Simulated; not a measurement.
## One crystal, many levels of theory: CBrF3 (P2_1/c)

What gap does each level of theory give for CBrF3 (P2_1/c), and in what time?

Program: an electronic-structure code. Level of theory: density functionals, hybrids and G0W0, plane waves, PAW. Results are calculated unless marked as measured.

Most raw output is cut from this account.

In doubt: masses and optical values from hybrid runs of this build are listed as unsure (step 11), which bears on the screening that GW takes from such a start.

## (1) The structure

It takes space group P2_1/c (No. 14, monoclinic). The conventional cell has a = 7.962 Å, b = 5.853 Å, c = 8.146 Å, α = 90.00°, β = 111.72°, γ = 90.00°. Nearest to C lie 3 F at 1.34 Å and 1 Br at 1.95 Å. Br has 1 C at 1.95 Å nearest. Nearest to F lie 1 C at 1.34 Å. F has 1 C at 1.34 Å nearest. F has 1 C at 1.34 Å nearest. Farther neighbours and most contacts between anions are not listed.

Geometry: measured cell, ions relaxed with PBE. The runs that relaxed it are not among those shown.

The logs state that the PAW files were generated under PBE.

## (2) LDA on the 4×4×4 mesh

This step: DFT, LDA, plane waves, PAW; PAW set soft_1.

The input, input.yaml:

```yaml
crystal:
  lattice:
    - [7.9616, 0.0, 0.0]
    - [0.0, 5.8533, 0.0]
    - [-3.0148630402, 0.0, 7.5675568613]
  atoms:
    - { symbol: C, position: [0.8019228836, 0.1087765861, 0.6875466131] }
    - { symbol: C, position: [0.1980771164, 0.6087765861, 0.8124533869] }
    - { symbol: C, position: [0.1980771164, 0.8912234139, 0.3124533869] }
    - { symbol: C, position: [0.8019228836, 0.3912234139, 0.1875466131] }
    - { symbol: Br, position: [0.6476672577, 0.8868198133, 0.741661624] }
    - { symbol: Br, position: [0.3523327423, 0.3868198133, 0.758338376] }
    - { symbol: Br, position: [0.3523327423, 0.1131801867, 0.258338376] }
    - { symbol: Br, position: [0.6476672577, 0.6131801867, 0.241661624] }
    - { symbol: F, position: [0.9620068759, 0.121725103, 0.8217929354] }
    - { symbol: F, position: [0.0379931241, 0.621725103, 0.6782070646] }
    - { symbol: F, position: [0.0379931241, 0.878274897, 0.1782070646] }
    - { symbol: F, position: [0.9620068759, 0.378274897, 0.3217929354] }
    - { symbol: F, position: [0.7241975736, 0.3156138772, 0.6613413935] }
    - { symbol: F, position: [0.2758024264, 0.8156138772, 0.8386586065] }
    - { symbol: F, position: [0.2758024264, 0.6843861228, 0.3386586065] }
    - { symbol: F, position: [0.7241975736, 0.1843861228, 0.1613413935] }
    - { symbol: F, position: [0.8298667462, 0.0478050269, 0.5413839642] }
    - { symbol: F, position: [0.1701332538, 0.5478050269, 0.9586160358] }
    - { symbol: F, position: [0.1701332538, 0.9521949731, 0.4586160358] }
    - { symbol: F, position: [0.8298667462, 0.4521949731, 0.0413839642] }
kpoints:
  mp_grid: { grid: [4, 4, 4] }
  band_path:
    path:
      - [0.0, 0.0, 0.0]
      - [0.0, 0.5, 0.0]
      - [0.0, 0.5, 0.5]
      - [0.0, 0.0, 0.5]
      - [-0.5, 0.0, 0.5]
      - [-0.5, 0.5, 0.5]
      - [-0.5, 0.5, 0.0]
      - [-0.5, 0.0, 0.0]
      - [-0.5, 0.35, 0.0]
      - [0.0, 0.0, 0.15]
    npoints: 1
hamiltonian:
  xc: lda
  pseudopotentials: { kind: paw, paw: { folder: soft_1 }, xc_functional: pbe }
scf:
  occupations: { method: fixed }
  n_extra_bands: 10
output:
  eigenvalues: true
  forces: true
  stress: true
```

Started as:

```bash
> dft run input.yaml --threads 2 --pin off --max-ram 92160MiB --backend cuda --events-out ev --progress --plain --runs-dir out --devices 1 --max-vram 13GiB
```

It took 17 s on 1 × NVIDIA H100 80GB HBM3 (shared by 6 runs) with 2 threads of AMD EPYC 7R13 (Zen 3), shared host; peak memory 0.98 GiB.

Numbers from this step:

```
pressure             : -3.317 GPa
gap                  : 4.765 eV
valence top at       : k = (-0.500, 0.350, 0.000)
conduction bottom at : Γ
least direct gap     : 4.825 eV
```

Over mesh and listed points the gap is 4.765 eV, from k = (-0.500, 0.350, 0.000) to k = Γ. The least direct gap found is 4.825 eV, at k = (0.000, 0.000, 0.150). On the 4×4×4 mesh alone the same run gives 4.775 eV, so that mesh misses an edge of LDA: 4.775 − 4.765 = +0.010 eV.

## (3) PBEsol on the 4×4×4 mesh

This step: DFT, PBEsol, plane waves, PAW; PAW set soft_1.

Changes to input.yaml since step 2:

```diff
@@ -42,3 +42,3 @@
 hamiltonian:
-  xc: lda
+  xc: pbesol
   pseudopotentials: { kind: paw, paw: { folder: soft_1 }, xc_functional: pbe }
```

Elapsed: 8.1 s, on 1 × NVIDIA H100 80GB HBM3 (shared by 6 runs) with 2 threads; peak memory 1 GiB.

Numbers from this step:

```
pressure             : -0.5338 GPa
gap                  : 4.877 eV
valence top at       : k = (-0.500, 0.350, 0.000)
conduction bottom at : Γ
least direct gap     : 4.935 eV
```

Over mesh and listed points the gap is 4.877 eV, from k = (-0.500, 0.350, 0.000) to k = Γ. The least direct gap found is 4.935 eV, at k = (0.000, 0.000, 0.150). On the 4×4×4 mesh alone the same run gives 4.886 eV, so that mesh misses an edge of PBEsol: 4.886 − 4.877 = +0.009 eV. PBEsol against LDA: 4.877 − 4.765 = +0.112 eV, with the same mesh, files and cutoff, and both edges at the same k points.

## (4) PBE on the 4×4×4 mesh

Levels along a band path and on the mesh show where this functional puts the band edges.

This step: DFT, PBE, plane waves, PAW; PAW set soft_1.

Changes to input.yaml since step 3:

```diff
@@ -34,14 +34,15 @@
       - [0.0, 0.0, 0.5]
+      - [0.0, 0.0, 0.0]
       - [-0.5, 0.0, 0.5]
       - [-0.5, 0.5, 0.5]
+      - [0.0, 0.5, 0.0]
       - [-0.5, 0.5, 0.0]
       - [-0.5, 0.0, 0.0]
-      - [-0.5, 0.35, 0.0]
-      - [0.0, 0.0, 0.15]
-    npoints: 1
+      - [0.0, 0.0, 0.0]
+    npoints: 10
 hamiltonian:
-  xc: pbesol
-  pseudopotentials: { kind: paw, paw: { folder: soft_1 }, xc_functional: pbe }
+  xc: pbe
+  pseudopotentials: { kind: paw, paw: { folder: soft_1 } }
 scf:
-  occupations: { method: fixed }
+  occupations: { method: fermi_dirac, width: 0.02 }
   n_extra_bands: 10
@@ -51 +52,5 @@
   stress: true
+  write_density: true
+  write_potential: true
+  elf: true
+  volumetric_format: npy
```

Elapsed: 18 s, on 1 × NVIDIA H100 80GB HBM3 (shared by 6 runs) with 2 threads; peak memory 1.3 GiB; 28 s of CPU time.

Numbers from this step:

- pressure: 1.417 GPa
- gap: 4.897 eV
- valence top at: k = (-0.500, 0.350, 0.000)
- conduction bottom at: Γ
- least direct gap: 4.954 eV

Over mesh and path the gap is 4.897 eV, from k = (-0.500, 0.350, 0.000) to k = Γ. The least direct gap found is 4.954 eV, at k = (0.000, 0.000, 0.150). On the 4×4×4 mesh alone the same run gives 4.906 eV, so that mesh misses an edge of PBE: 4.906 − 4.897 = +0.009 eV. PBE against PBEsol: 4.897 − 4.877 = +0.020 eV, with the same mesh, files and cutoff, and both edges at the same k points.

## (5) PBE+SOC on the 4×4×4 mesh

This run has two-component orbitals with spin-orbit coupling.

This step: DFT, PBE with spin-orbit coupling, plane waves, PAW; PAW set soft_1.

Changes to input.yaml since step 4:

```diff
@@ -34,16 +34,18 @@
       - [0.0, 0.0, 0.5]
-      - [0.0, 0.0, 0.0]
       - [-0.5, 0.0, 0.5]
       - [-0.5, 0.5, 0.5]
-      - [0.0, 0.5, 0.0]
       - [-0.5, 0.5, 0.0]
       - [-0.5, 0.0, 0.0]
-      - [0.0, 0.0, 0.0]
-    npoints: 10
+      - [-0.5, 0.35, 0.0]
+      - [0.0, 0.0, 0.15]
+    npoints: 1
 hamiltonian:
   xc: pbe
-  pseudopotentials: { kind: paw, paw: { folder: soft_1 } }
+  pseudopotentials: { kind: paw_fr, paw: { folder: soft_1 } }
 scf:
-  occupations: { method: fermi_dirac, width: 0.02 }
-  n_extra_bands: 10
+  occupations: { method: fixed }
+  n_extra_bands: 20
+magnetization:
+  noncollinear: true
+  spin_orbit: true
 output:
```

Elapsed: 20 s, on 1 × NVIDIA H100 80GB HBM3 (shared by 6 runs) with 2 threads; peak memory 2.3 GiB.

This step gave:

| Property | Result |
| --- | --- |
| pressure | 1.443 GPa |
| gap | 4.849 eV |
| valence top at | k = (-0.500, 0.350, 0.000) |
| conduction bottom at | Γ |
| least direct gap | 4.875 eV |

Over mesh and listed points the gap is 4.849 eV, from k = (-0.500, 0.350, 0.000) to k = Γ. The least direct gap found is 4.875 eV, at k = Γ. On the 4×4×4 mesh alone the same run gives 4.855 eV, so that mesh misses an edge of PBE+SOC: 4.855 − 4.849 = +0.006 eV. PBE+SOC against PBE: 4.849 − 4.897 = −0.048 eV, with the same mesh, set of files (read in its fully relativistic form for the spin-orbit run) and cutoff, and both edges at the same k points. The spin-orbit run sees mesh and listed points alone, so its gap is an upper bound: the coupling can move an edge off these points, and the change over the zone, its sign included where it is small, is not known.

## (6) r2SCAN on the 4×4×4 mesh

r2SCAN is a meta-GGA: it depends on the kinetic-energy density as well as on the density and its gradient.

This step: DFT, r2SCAN, plane waves, PAW; PAW set soft_1.

Changes to input.yaml since step 5:

```diff
@@ -42,10 +42,7 @@
 hamiltonian:
-  xc: pbe
-  pseudopotentials: { kind: paw_fr, paw: { folder: soft_1 } }
+  xc: r2scan
+  pseudopotentials: { kind: paw, paw: { folder: soft_1 } }
 scf:
   occupations: { method: fixed }
-  n_extra_bands: 20
-magnetization:
-  noncollinear: true
-  spin_orbit: true
+  n_extra_bands: 10
 output:
@@ -54,5 +51 @@
   stress: true
-  write_density: true
-  write_potential: true
-  elf: true
-  volumetric_format: npy
```

Run time: 16 s. Hardware: 1 × NVIDIA H100 80GB HBM3 (shared by 6 runs) with 2 threads; peak memory 1.4 GiB.

This step gave:

- pressure: -1.273 GPa
- gap: 5.369 eV
- valence top at: k = (-0.500, 0.350, 0.000)
- conduction bottom at: Γ
- least direct gap: 5.425 eV

Over mesh and listed points the gap is 5.369 eV, from k = (-0.500, 0.350, 0.000) to k = Γ. The least direct gap found is 5.425 eV, at k = (0.000, 0.000, 0.150). On the 4×4×4 mesh alone the same run gives 5.378 eV, so that mesh misses an edge of r2SCAN: 5.378 − 5.369 = +0.009 eV. r2SCAN against PBE: 5.369 − 4.897 = +0.472 eV. The runs also differ in plane-wave cutoff (420 eV and 500 eV), so how much of this comes from the functional alone is not known.

## (7) HSE06 on the 2×4×2 mesh

HSE06 mixes in a quarter of exact exchange at short range.

This step: DFT, HSE06, plane waves, PAW; PAW set soft_1.

Changes to input.yaml since step 6:

```diff
@@ -27,3 +27,3 @@
 kpoints:
-  mp_grid: { grid: [4, 4, 4] }
+  mp_grid: { grid: [2, 4, 2] }
   band_path:
@@ -42,3 +42,3 @@
 hamiltonian:
-  xc: r2scan
+  xc: hse06
   pseudopotentials: { kind: paw, paw: { folder: soft_1 } }
@@ -49,3 +49,5 @@
   eigenvalues: true
-  forces: true
-  stress: true
+  write_density: true
+  write_potential: true
+  elf: true
+  volumetric_format: npy
```

The job ended after 84 s (1 × NVIDIA H100 80GB HBM3 (shared by 6 runs) with 2 threads; peak memory 1.8 GiB; 2.2 min of CPU time).

Numbers from this step:

| Quantity | Value |
| --- | --- |
| gap | 6.446 eV |
| valence top at | k = (-0.500, 0.350, 0.000) |
| conduction bottom at | Γ |
| least direct gap | 6.501 eV |
| exact-exchange fraction | 0.25 |

Over mesh and listed points the gap is 6.446 eV, from k = (-0.500, 0.350, 0.000) to k = Γ. The least direct gap found is 6.501 eV, at k = (0.000, 0.000, 0.150). On the 2×4×2 mesh alone the same run gives 6.455 eV, so that mesh misses an edge of HSE06: 6.455 − 6.446 = +0.009 eV. HSE06 against PBE: 6.446 − 4.897 = +1.549 eV. The runs also differ in mesh (4×4×4 and 2×4×2), so how much of this comes from the functional alone is not known.

## (8) PBE0 on the 2×4×2 mesh

PBE0 mixes in a quarter of exact exchange at all distances.

This step: DFT, PBE0, plane waves, PAW; PAW set soft_1.

Changes to input.yaml since step 7:

```diff
@@ -42,3 +42,3 @@
 hamiltonian:
-  xc: hse06
+  xc: pbe0
   pseudopotentials: { kind: paw, paw: { folder: soft_1 } }
```

It took 79 s on 1 × NVIDIA H100 80GB HBM3 (shared by 6 runs) with 2 threads; peak memory 1.7 GiB.

Numbers from this step:

```
gap                     : 7.223 eV
valence top at          : k = (-0.500, 0.350, 0.000)
conduction bottom at    : Γ
least direct gap        : 7.279 eV
exact-exchange fraction : 0.25
```

Over mesh and listed points the gap is 7.223 eV, from k = (-0.500, 0.350, 0.000) to k = Γ. The least direct gap found is 7.279 eV, at k = (0.000, 0.000, 0.150). On the 2×4×2 mesh alone the same run gives 7.233 eV, so that mesh misses an edge of PBE0: 7.233 − 7.223 = +0.010 eV. PBE0 against HSE06: 7.223 − 6.446 = +0.777 eV, with the same mesh, files and cutoff, and both edges at the same k points.

## (9) DDH-PBE0 on the 2×4×2 mesh

The input asks for a share of exact exchange of one over the crystal's ε∞, which the program works out first.

This step: DFT, dielectric-dependent PBE0 (fraction 1/eps_inf of PBE), plane waves, PAW; PAW set soft_1.

Changes to input.yaml since step 8:

```diff
@@ -26,2 +26,3 @@
     - { symbol: F, position: [0.8298667462, 0.4521949731, 0.0413839642] }
+  host: atoms
 kpoints:
@@ -42,3 +43,6 @@
 hamiltonian:
-  xc: pbe0
+  xc:
+    exchange: pbe
+    correlation: pbe
+    exx: { coeff: inverse_dielectric }
   pseudopotentials: { kind: paw, paw: { folder: soft_1 } }
@@ -49,5 +53 @@
   eigenvalues: true
-  write_density: true
-  write_potential: true
-  elf: true
-  volumetric_format: npy
```

It took 1.7 min on 1 × NVIDIA H100 80GB HBM3 (shared by 6 runs) with 2 threads; peak memory 2.2 GiB; 2.6 min of CPU time.

This step gave:

```
gap                     : 9.189 eV
valence top at          : k = (-0.500, 0.350, 0.000)
conduction bottom at    : Γ
least direct gap        : 9.246 eV
exact-exchange fraction : 0.4586
```

Over mesh and listed points the gap is 9.189 eV, from k = (-0.500, 0.350, 0.000) to k = Γ. The least direct gap found is 9.246 eV, at k = (0.000, 0.000, 0.150). On the 2×4×2 mesh alone the same run gives 9.200 eV, so that mesh misses an edge of DDH-PBE0: 9.200 − 9.189 = +0.011 eV. DDH-PBE0 against PBE0: 9.189 − 7.223 = +1.966 eV, with the same mesh, files and cutoff, and both edges at the same k points.

## (10) G0W0@PBE, 2×2×2 mesh, 1052 empty bands, screening to 120 eV, PAW set soft_1 files

G0W0 replaces the xc potential by a self-energy built once from the orbitals of the start. Levels are corrected in the window of bands that the input names, at points of the mesh.

This step: G0W0 on PBE, plane waves, PAW; PAW set soft_1.

Changes to input.yaml since step 9:

```diff
@@ -26,23 +26,6 @@
     - { symbol: F, position: [0.8298667462, 0.4521949731, 0.0413839642] }
-  host: atoms
 kpoints:
-  mp_grid: { grid: [2, 4, 2] }
-  band_path:
-    path:
-      - [0.0, 0.0, 0.0]
-      - [0.0, 0.5, 0.0]
-      - [0.0, 0.5, 0.5]
-      - [0.0, 0.0, 0.5]
-      - [-0.5, 0.0, 0.5]
-      - [-0.5, 0.5, 0.5]
-      - [-0.5, 0.5, 0.0]
-      - [-0.5, 0.0, 0.0]
-      - [-0.5, 0.35, 0.0]
-      - [0.0, 0.0, 0.15]
-    npoints: 1
+  mp_grid: { grid: [2, 2, 2] }
 hamiltonian:
-  xc:
-    exchange: pbe
-    correlation: pbe
-    exx: { coeff: inverse_dielectric }
+  xc: pbe
   pseudopotentials: { kind: paw, paw: { folder: soft_1 } }
@@ -50,4 +33,7 @@
   occupations: { method: fixed }
-  n_extra_bands: 10
-output:
-  eigenvalues: true
+gw:
+  n_empty_bands: 1052
+  ecut_chi: 120.0
+  qp_bands: [v4, c4]
+  qp_kpoints: band_edges
+  screening: { model: contour_deformation }
```

The job ended after 82 s (1 × NVIDIA H100 80GB HBM3 (shared by 6 runs) with 2 threads; peak memory 3.2 GiB).

This step gave:

| Quantity | Value |
| --- | --- |
| bands summed | 1116 |
| RPA ε∞ on this mesh (eigenvalues) | 1.945, 2.125, 2.158 |
| plane waves in the screening matrix | 1037 |
| G0W0 gap over the corrected points | 9.031 eV |
| k of the valence top | -0.5, -0.5, 0 |
| k of the conduction bottom | 0, 0, 0 |
| starting gap on the mesh | 4.916 eV |
| Z at the valence top | 0.8258 |
| Z at the conduction bottom | 0.8360 |
| least direct G0W0 gap over the corrected points | 9.084 eV |

Over all 8 irreducible mesh points the G0W0 gap is 9.031 eV, from k = (-0.500, -0.500, 0.000) to k = Γ. The PBE gap of this run on the mesh is 4.916 eV. The two states that bound the G0W0 gap lie that far apart at the start, so the correction of the gap is 9.031 − 4.916 = +4.115 eV.

## (11) G0W0@HSE06, 2×2×2 mesh, 1052 empty bands, screening to 120 eV, PAW set soft_1 files

This step: G0W0 on HSE06, plane waves, PAW; PAW set soft_1.

Changes to input.yaml since step 10:

```diff
@@ -29,3 +29,3 @@
 hamiltonian:
-  xc: pbe
+  xc: hse06
   pseudopotentials: { kind: paw, paw: { folder: soft_1 } }
```

Wall time 3.5 min (1 × NVIDIA H100 80GB HBM3 (shared by 6 runs) with 2 threads); peak memory 3.5 GiB; 4.3 min of CPU time.

This step gave:

```
bands summed                                    : 1116
RPA ε∞ on this mesh (eigenvalues)               : 1.808, 1.941, 1.967
plane waves in the screening matrix             : 1037
G0W0 gap over the corrected points              : 9.650 eV
k of the valence top                            : -0.5, -0.5, 0
k of the conduction bottom                      : 0, 0, 0
starting gap on the mesh                        : 6.463 eV
Z at the valence top                            : 0.8536
Z at the conduction bottom                      : 0.8636
least direct G0W0 gap over the corrected points : 9.707 eV
```

Over all 8 irreducible mesh points the G0W0 gap is 9.650 eV, from k = (-0.500, -0.500, 0.000) to k = Γ. The HSE06 gap of this run on the mesh is 6.463 eV. The two states that bound the G0W0 gap lie that far apart at the start, so the correction of the gap is 9.650 − 6.463 = +3.187 eV. G0W0@HSE06 against G0W0@PBE with 1116 bands: 9.650 − 9.031 = +0.619 eV, with the same mesh, files and cutoffs, and both edges at the same k points.

## (12) G0W0@LDA, 2×2×2 mesh, 1052 empty bands, screening to 120 eV, PAW set soft_1 files

This step: G0W0 on LDA, plane waves, PAW; PAW set soft_1.

Changes to input.yaml since step 11:

```diff
@@ -29,4 +29,4 @@
 hamiltonian:
-  xc: hse06
-  pseudopotentials: { kind: paw, paw: { folder: soft_1 } }
+  xc: lda
+  pseudopotentials: { kind: paw, paw: { folder: soft_1 }, xc_functional: pbe }
 scf:
```

Run time: 48 s. Hardware: 1 × NVIDIA H100 80GB HBM3 (shared by 6 runs) with 2 threads; peak memory 3.2 GiB.

Numbers from this step:

```
bands summed                                    : 1116
RPA ε∞ on this mesh (eigenvalues)               : 1.997, 2.183, 2.214
plane waves in the screening matrix             : 1037
G0W0 gap over the corrected points              : 8.831 eV
k of the valence top                            : -0.5, -0.5, 0
k of the conduction bottom                      : 0, 0, 0
starting gap on the mesh                        : 4.785 eV
Z at the valence top                            : 0.8212
Z at the conduction bottom                      : 0.8321
least direct G0W0 gap over the corrected points : 8.888 eV
```

Over all 8 irreducible mesh points the G0W0 gap is 8.831 eV, from k = (-0.500, -0.500, 0.000) to k = Γ. The LDA gap of this run on the mesh is 4.785 eV. The two states that bound the G0W0 gap lie that far apart at the start, so the correction of the gap is 8.831 − 4.785 = +4.046 eV. G0W0@LDA against G0W0@HSE06 with 1116 bands: 8.831 − 9.650 = −0.819 eV, with the same mesh, files and cutoffs, and both edges at the same k points.

(Continued in part 2 of 2.)

[Paths, hosts, dates, memory and timing lines, banners, echoed tables and standing remarks are left out of the program output.]

[Logs are printed without paths, hosts, clocks, repeated set-up lines and the standing remarks that a program may print on its own settings, such as how far it seeks lower states.]

[Runs of the session that timed out or met a known fault of the program may be left out.]

[Cells called generated may have been cut or substituted from an entry of the Crystallography Open Database or the Materials Project.]

[Hosts, paths, dates, database ids (printed as entryN), source tags and the programs' standing remarks are cut or masked in the printed files.]

[Where an RPA ε∞ is given, it is that of the G0W0 mesh and is not shown converged in it. Names of k-points follow the symmetry that the program found, which can be lower than the space group named. Band edges on a path are those of the sampled points; other points can move an edge, and change direct to indirect where valleys lie close.]

[Hybrid gaps are those of their k-mesh and are not shown converged in it.]
